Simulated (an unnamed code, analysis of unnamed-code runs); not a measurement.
# Preparing SrMgF4 (Cmc2_1) as a host crystal, part 2 of 2

Before any defect goes in: SrMgF4 (Cmc2_1) at rest, and how it screens a charge.

unnamed code; plane-wave PAW DFT, PBEsol; relaxation of the host's cell and atoms (the session's first sound run).

So far. Step 3 (Dielectric tensors of the host): The principal values of the electronic dielectric tensor are 2.16, 2.21 and 2.24. The principal values of the static dielectric tensor are 7.57, 8.17 and 17.43.

### 6. Defect free supercell relaxed from its symmetric sites (continued)

Level of this step: plane-wave PAW DFT, PBEsol; relaxation of the defect-free supercell from its symmetric sites (unnamed code).

No atom moved by 0.005 Å in the relaxation.

### 7. Defect free supercell relaxed from displaced atoms

This step: plane-wave PAW DFT, PBEsol; relaxation of the defect-free supercell from random displacements, a test of the host's stability (unnamed code).

Input file pristine.rattled/input.yaml:

```yaml
crystal:
  lattice:
    - [11.7886272435, 0.0, 0.0]
    - [0.0, 0.0, -16.8163336594]
    - [-3.9295424145, 14.4819879401, 0.0]
  atoms:
    - { symbol: Sr, position: [0.2199269542, 0.3202392307, 0.1597808625] }
    - { symbol: Sr, position: [0.1134063792, 0.153572564, 0.3402191375] }
    - { symbol: Mg, position: [0.0279954699, 0.1350248751, 0.0839864097] }
    - { symbol: Mg, position: [0.3053378634, 0.3016915417, 0.4160135903] }
    - { symbol: F, position: [0.0537945378, 0.2306105596, 0.1613836134] }
    - { symbol: F, position: [0.2795387956, 0.063943893, 0.3386163866] }
    - { symbol: F, position: [0.3215843724, 0.1887856608, 0.4647531172] }
    - { symbol: F, position: [0.0117489609, 0.0221189942, 0.0352468828] }
    - { symbol: F, position: [0.0673781641, 0.0709240763, 0.2021344924] }
    - { symbol: F, position: [0.2659551692, 0.237590743, 0.2978655077] }
    - { symbol: F, position: [0.1952761484, 0.1267552641, 0.0858284451] }
    - { symbol: F, position: [0.138057185, 0.2934219308, 0.4141715549] }
    - { symbol: Sr, position: [0.2199269542, 0.3202392307, 0.6597808625] }
    - { symbol: Sr, position: [0.1134063792, 0.153572564, 0.8402191375] }
    - { symbol: Mg, position: [0.0279954699, 0.1350248751, 0.5839864097] }
    - { symbol: Mg, position: [0.3053378634, 0.3016915417, 0.9160135903] }
    - { symbol: F, position: [0.0537945378, 0.2306105596, 0.6613836134] }
    - { symbol: F, position: [0.2795387956, 0.063943893, 0.8386163866] }
    - { symbol: F, position: [0.3215843724, 0.1887856608, 0.9647531172] }
    - { symbol: F, position: [0.0117489609, 0.0221189942, 0.5352468828] }
    - { symbol: F, position: [0.0673781641, 0.0709240763, 0.7021344924] }
    - { symbol: F, position: [0.2659551692, 0.237590743, 0.7978655077] }
    - { symbol: F, position: [0.1952761484, 0.1267552641, 0.5858284451] }
    - { symbol: F, position: [0.138057185, 0.2934219308, 0.9141715549] }
    - { symbol: Sr, position: [0.2199269542, 0.653572564, 0.1597808625] }
    - { symbol: Sr, position: [0.1134063792, 0.4869058974, 0.3402191375] }
    - { symbol: Mg, position: [0.0279954699, 0.4683582084, 0.0839864097] }
    - { symbol: Mg, position: [0.3053378634, 0.6350248751, 0.4160135903] }
    - { symbol: F, position: [0.0537945378, 0.563943893, 0.1613836134] }
    - { symbol: F, position: [0.2795387956, 0.3972772263, 0.3386163866] }
[... 180 atom lines left out ...]
    - { symbol: F, position: [0.9882510391, 0.8554523275, 0.9647531172] }
    - { symbol: F, position: [0.6784156276, 0.6887856608, 0.5352468828] }
    - { symbol: F, position: [0.7340448308, 0.737590743, 0.7021344924] }
    - { symbol: F, position: [0.9326218359, 0.9042574096, 0.7978655077] }
    - { symbol: F, position: [0.861942815, 0.7934219308, 0.5858284451] }
    - { symbol: F, position: [0.8047238516, 0.9600885975, 0.9141715549] }
basis:
  ecutwfc: 420
  xc_grid: 2
hamiltonian:
  xc: pbesol
kpoints:
  mp_grid: { grid: [1, 1, 1] }
scf:
  occupations: { method: fermi_dirac, width: 0.01 }
  max_iter: 80
output:
  forces: true
relax:
  f_tol: 0.01
  max_steps: 120
  random_displacement: { amplitude: 0.08, seed: 57 }
checkpoint:
  write: "../pristine.rattled.run"
  compress: false
  write_wavefunctions: false
  write_every: 100000
```

Launch:

```bash
$ dft run input.yaml --threads 12 --pin off --max-ram 56524MiB --backend cuda --events-out ev --progress --plain --runs-dir out --max-vram 78GiB
```

The log of the run:

```text
[...]
Crystal: 216 atoms, lattice volume = 2870.931 Å³
Basis set: ecut = 420 eV, 56191 PW (Γ), exchange–correlation on 160×240×216 points (8 copies of the dense FFT grid, shifted against one another)
Bands: 1080, of which v1, the nominal top of the filled ones, is band 864 counted from 1 (863 counted from 0)
[...]
k-points: 1
[...]
SCF 1 converged in 7 iterations: F = -310213.349097 eV  dr2 = 1.70e-6
[...]
relax step   1: F+E_penalty+E_count = -310213.34909701 eV  Δ(F+E_penalty+E_count) = +0.000e0 eV  max|allowed force component| = 1.666e0 eV/Å  Δτ_max = 0.0000 Å  (7 SCF iters, dr2 threshold 2.50e-6 eV, [...]
[...]
SCF iter   2: F=—  HF=-310216.521736 eV  |F-HF|=—  |Δ(HF+E_count)|=    1.43e0  Δρ=6.85e-3  dr2=1.11e0  ethr=2.93e-4  ⟨swp⟩=3.0  Hψ=1415  notcnv=0  defer=212
[...]
SCF iter   7: F=-310216.183130 eV  HF=-310216.183124 eV  |F-HF|=5.66e-6  |Δ(HF+E_count)|=   3.10e-5  Δρ=1.40e-5  dr2=5.61e-6  ethr=5.79e-9  ⟨swp⟩=2.0  Hψ=3462  notcnv=0
[...]
SCF 6 converged in 3 iterations: F = -310218.312346 eV  dr2 = 6.58e-9
relax step   6: F+E_penalty+E_count = -310218.31234649 eV  Δ(F+E_penalty+E_count) = +5.763e-9 eV  max|allowed force component| = 4.238e-3 eV/Å  Δτ_max = 0.0000 Å  (3 SCF iters, accepted)
SCF converged after 3 iterations
[...]
```

It took 7.8 s on 1 × NVIDIA GB200 with 12 threads of Arm Neoverse V2, shared host; peak memory 1.5 GiB; 20 s of CPU time.

Step by step:

```csv
step,energy less that of the first step (eV),largest force component (eV/Å)
1,0.0000,1.6655
3,-4.9509,0.0540
5,-4.9632,0.0042
6,-4.9632,0.0042
```

The atoms that moved most (Å, from the sites as typed, ahead of the random displacement, the mean shift of all atoms taken out):

| atom | dx | dy | dz | length |
| --- | --- | --- | --- | --- |
| F191 | 0.000 | -0.016 | 0.006 | 0.017 |
| F180 | -0.001 | 0.014 | 0.008 | 0.016 |
| F131 | 0.000 | 0.010 | -0.012 | 0.016 |
| F167 | -0.001 | 0.012 | -0.008 | 0.014 |
| F23 | 0.000 | -0.011 | 0.007 | 0.013 |
| F20 | -0.012 | 0.001 | 0.001 | 0.012 |
| F60 | -0.001 | 0.012 | -0.003 | 0.012 |
| F128 | 0.010 | -0.002 | -0.002 | 0.011 |

The relaxation ends 23 meV an atom lower than the displaced start, with a largest force component of 0.0042 eV/Å.

### 8. Outcome

```yaml
primitive_cell_vectors_lengths: 7.503, 7.503, 5.605 Å
electronic_dielectric_constant: principal values (2.16, 2.21, 2.24)
static_dielectric_constant: principal values (7.57, 8.17, 17.43)
gap_on_the_k_mesh_of_the_response_run_pbesol: 6.80 eV
supercell_relaxed_in_its_symmetry_less_the_displaced_and_relaxed_one: -0.001 eV
energy_an_atom_at_the_zone_centre_alone_less_that_on_the_dense_mesh: 0.000 eV
```

What this shows: Step 7: The energy fell by 4.963 eV from the randomly displaced start; against the sites as typed, F191 ends farthest off, by 0.02 Å, once the mean shift is taken out. The displaced cell ends within 0.01 eV of the symmetric one relaxed in its symmetry, so no lower structure shows in this supercell. The k-mesh can miss the band edges, so this gap is an upper bound at this level. All at zero temperature.

[Logs are printed without paths, hosts, clocks, repeated set-up lines and the standing remarks that a program may print on its own settings, such as how far it seeks lower states.]

[Hosts, paths, dates, database ids (printed as entryN), source tags and the programs' standing remarks are cut or masked in the printed files.]

[Runs of the host that timed out are not shown.]

[For some hosts the program warned that the k-mesh of the response run may be too coarse for force constants and the static dielectric constant; such warnings are not always shown.]
